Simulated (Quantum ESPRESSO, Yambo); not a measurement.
# TlCl (Fm-3m): G0W0 on several meshes in Yambo, part 2 of 2

Aim: the GW shift of TlCl (Fm-3m) against the k mesh.

Quantum ESPRESSO 7.5 and Yambo 5.3.0; LDA and many-body steps on it, plane waves. Known limits of the many-body steps: not at the basis limit; exchange with frozen shells missing; no spin-orbit coupling; coarse k mesh.

So far. Step 4 (4×4×4): The gap on the mesh goes from 2.18 eV to 3.93 eV, a correction of +1.75 eV. Step 5 (Empty states on the mesh, 2×2×2 mesh, 184 bands): On this mesh the gap is 2.175 eV.

**6. Conversion and set-up**

This step: Yambo 5.3.0; conversion and set-up on LDA, plane waves, norm-conserving pseudopotentials.

Launch:

```bash
$ (cd o/x.save; p2y > p2y.log; mv SAVE ../..); yambo > setup.log
```

The log of the run:

```text
 Yambo, version 5.3.0

 [02] CORE Variables Setup
 =========================

  [02.01] Unit cells
  ==================

  Cell kind             :  FCC
  Atoms in the cell     :  Tl  Cl
  number of Tl atoms    :  1
  number of Cl atoms    :  1

  List of atomic masses
  Mass of Tl    :  204.3800
  Mass of Cl    :  35.45000

  List of atomic coordinates    : [cc]
  Tl1       :  0.000000  0.000000  0.000000  order 1
  Cl1       :  6.084069  6.084069  6.084069  order 2

  Alat factors          :  6.084069  6.084069  6.084069 [a.u.]
  Direct lattice volume :  450.4146 [a.u.]
[...]
0.000000  0.000000  0.000000  0.000000  0.000000  0.000000  0.000000  0.000000

 [03] Transferred momenta grid and indexing
 ==========================================

 IBZ Q-points                                      :  3
 BZ  Q-points                                      :   8

 K/Q-points units:
 rlu = crystal or reduced units; cc = cartesian coordinates; iku = interal k-units

 Q [1]          [rlu]:  0.000000  0.000000  0.000000
 Q [2]          [rlu]: -0.54041E-17 -0.54041E-17 -0.50000
 Q [3]          [rlu]: -0.13186E-16 -0.50000     -0.50000

  [03.01] X indexes
  =================

   [03.01.01] Sigma indexes
   ========================

 [06] Game Over & Game summary
```

**7. 2×2×2**

This step: G0W0 on LDA, plane waves, norm-conserving pseudopotentials.

gw10.in

```
HF_and_locXC
gw0
dyson
ppa
em1d
rim_cut
RandQpts= 1000000
RandGvec= 1 RL
EXXRLvcs= 54 Ry
VXCRLvcs= 216 Ry
Chimod= "HARTREE"
% BndsRnXp
 1 | 184 |
%
NGsBlkXp= 10.5 Ry
% LongDrXp
 1 | 1 | 1 |
%
% GbndRnge
 1 | 184 |
%
DysSolver= "n"
ExtendOut
PPAPntXp= 27.21138 eV
% QPkrange
 2 | 2 | 9 | 12 |
 1 | 1 | 9 | 12 |
%
```

Launch:

```bash
$ OMP_NUM_THREADS=1 mpirun -n 4 yambo -F gw10.in -J gw10 -C gw10 > gw10.log
```

The log of the run:

```text
 Yambo, version 5.3.0

 [02] CORE Variables Setup
 =========================

  [... cell, symmetries and grids as in the set-up ...]

  [02.05] Energies & Occupations
  ==============================

  [X] === General ===
  [X] Electronic Temperature                        :  0.000000  0.000000 [eV K]
  [X] Bosonic    Temperature                        :  0.000000  0.000000 [eV K]
  [X] Finite Temperature mode                       : no
  [X] El. density                                   :  0.29965E+24 [cm-3]
  [X] Fermi Level                                   :  3.521173 [eV]

  [X] === Gaps and Widths ===
  [X] Conduction Band Min                           :  2.175479 [eV]
  [X] Valence Band Max                              :  0.000000 [eV]
  [X] Filled Bands                                  :  10
  [X] Empty Bands                                   :   11  184
  [X] Direct Gap                                    :  2.175479 [eV]
  [X] Direct Gap localized at k                     :  2
  [X] Indirect Gap                                  :  2.175479 [eV]
  [X] Indirect Gap between kpts                     :  2  2
  [X] Last valence band width                       :  2.271194 [eV]
  [X] 1st conduction band width                     :  4.579424 [eV]

 [03] Transferred momenta grid and indexing
 ==========================================

 IBZ Q-points                                      :  3
 BZ  Q-points                                      :   8

 K/Q-points units:
 rlu = crystal or reduced units; cc = cartesian coordinates; iku = interal k-units

 Q [1]          [rlu]:  0.000000  0.000000  0.000000
 Q [2]          [rlu]: -0.54041E-17 -0.54041E-17 -0.50000
 Q [3]          [rlu]: -0.13186E-16 -0.50000     -0.50000

 [04] Coloumb potential Random Integration (RIM)
[...]
================================================

 [VXC] Plane waves :  24045
 [EXS] Plane waves :  3071

 QP @ state[ 1 ] K range:  1  2
 QP @ state[ 1 ] b range:   9  12

 [xc] Functional : Slater exchange(X)+Perdew & Wang(C)
 [xc] LIBXC used to calculate xc functional
  PP Number of Atomic Species                      :  2
  NLCC RL compoments                               :  24045
  PP Number of Atomic Species                      :  2
  NLCC RL compoments                               :  24045

 [xc] E_xc :  -9.398549 [Ha]
      E_xc :  -18.79710 [Ry]

  Local XC kind (lXC) : Slater exchange(X)+Perdew & Wang(C)
  Non-Local XC kind (nlXC) : Hartree-Fock

  Corrections @ K [1] :  [eV]
 <9|nlXC|9> = -17.94373 -0.10394E-17 <9|lXC|9> = -13.70220  0.000000
 <10|nlXC|10> = -17.94373  0.85124E-17 <10|lXC|10> = -13.70220 -0.37763E-15
 <11|nlXC|11> = -6.175437 -0.70105E-17 <11|lXC|11> = -10.39794  0.18882E-15
[...]
Corrections @ K [2] :  [eV]
[...]
<11|nlXC|11> = -4.717645  0.79970E-18 <11|lXC|11> = -8.386746 -0.23602E-16
 <12|nlXC|12> = -5.505393 -0.58182E-17 <12|lXC|12> = -9.452538 -0.94408E-16

 [08] Dyson equation: Newton solver
 ==================================

  [08.01] G0W0 (W PPA)
  ====================

  [  GW  ] Bands range     :    1  184
  [GW/PPA] G damping       :  0.100000 [eV]

  QP @ state[ 1 ] K range:  1  2
  QP @ state[ 1 ] b range:   9  12

   Sc/G bands                                       :    1  184
   Sc/G damping                                     :  0.100000 ev
   Sc bands terminator                              : no
   Sx RL components                                 :  3071

   QP @ state[ 1 ] K range                          :  1  2
   QP @ state[ 1 ] b range                          :   9  12
   GF energies kind                                 : Slater exchange(X)+Perdew & Wang(C)
   GF WF`s kind                                     : Slater exchange(X)+Perdew & Wang(C)
   Xs energies kind                                 : Slater exchange(X)+Perdew & Wang(C)
   Xs WF`s kind                                     : Slater exchange(X)+Perdew & Wang(C)

 [11] Game Over & Game summary
```

Numbers from this step:

```yaml
g0w0_gap_on_the_points_computed: 3.674 eV
starting_gap_on_the_mesh: 2.175 eV
k_of_the_valence_top: 0, 0, -0.5
k_of_the_conduction_bottom: 0, 0, -0.5
least_direct_g0w0_gap_on_the_computed_points: 3.674 eV
z_at_the_valence_top: 0.7936
z_at_the_conduction_bottom: 0.8290
```

Against G0W0 in Yambo (4×4×4 mesh, 184 bands, screening to 142.9 eV, Godby-Needs plasmon pole), the gap moves by −0.253 eV.

**8. The runs together**

```csv
run,mesh,bands,screening cutoff (eV),DFT gap (eV),gap on the mesh (eV),direct (eV)
4×4×4,4×4×4,184,142.9,2.175,3.927,3.927
2×2×2,2×2×2,184,142.9,2.175,3.674,3.674
```

**9. What came out**

* 4×4×4: 3.927 eV
* 2×2×2: 3.674 eV
* known limits: not at the basis limit; exchange with frozen shells missing; no spin-orbit coupling; coarse k mesh

In words: 2×2×2: −0.253 eV against 4×4×4. Bands and cutoff are finite, so the gap is not at the basis limit. The miss can reach some tenths of an eV and take either sign; the mesh is an error of its own. In the G0W0 runs levels were corrected at 2 k points alone, so a gap called «on the mesh» is the least over those, and an edge elsewhere would be missed. Where an edge is built on 6p states of lead, bismuth or thallium, scalar-relativistic gaps usually stand too wide, by a few tenths to over one eV. The norm-conserving file of at least one element keeps a d shell over frozen s and p shells of the same row. Exchange with those shells is missing from the self-energy, an error of 0.3 to 0.9 eV in cases checked, whose sign depends on which edge lies on those atoms. The many-body steps are scalar-relativistic: spin-orbit coupling is not in them.

[Paths, hosts, dates, memory and timing lines, banners, echoed tables and standing remarks are left out of the program output.]

[Logs are printed without paths, hosts, clocks, repeated set-up lines and the standing remarks that a program may print on its own settings, such as how far it seeks lower states.]

[Runs of the session that timed out or met a known fault of the program may be left out.]

[Hosts, paths, dates, database ids (printed as entryN), source tags and the programs' standing remarks are cut or masked in the printed files.]
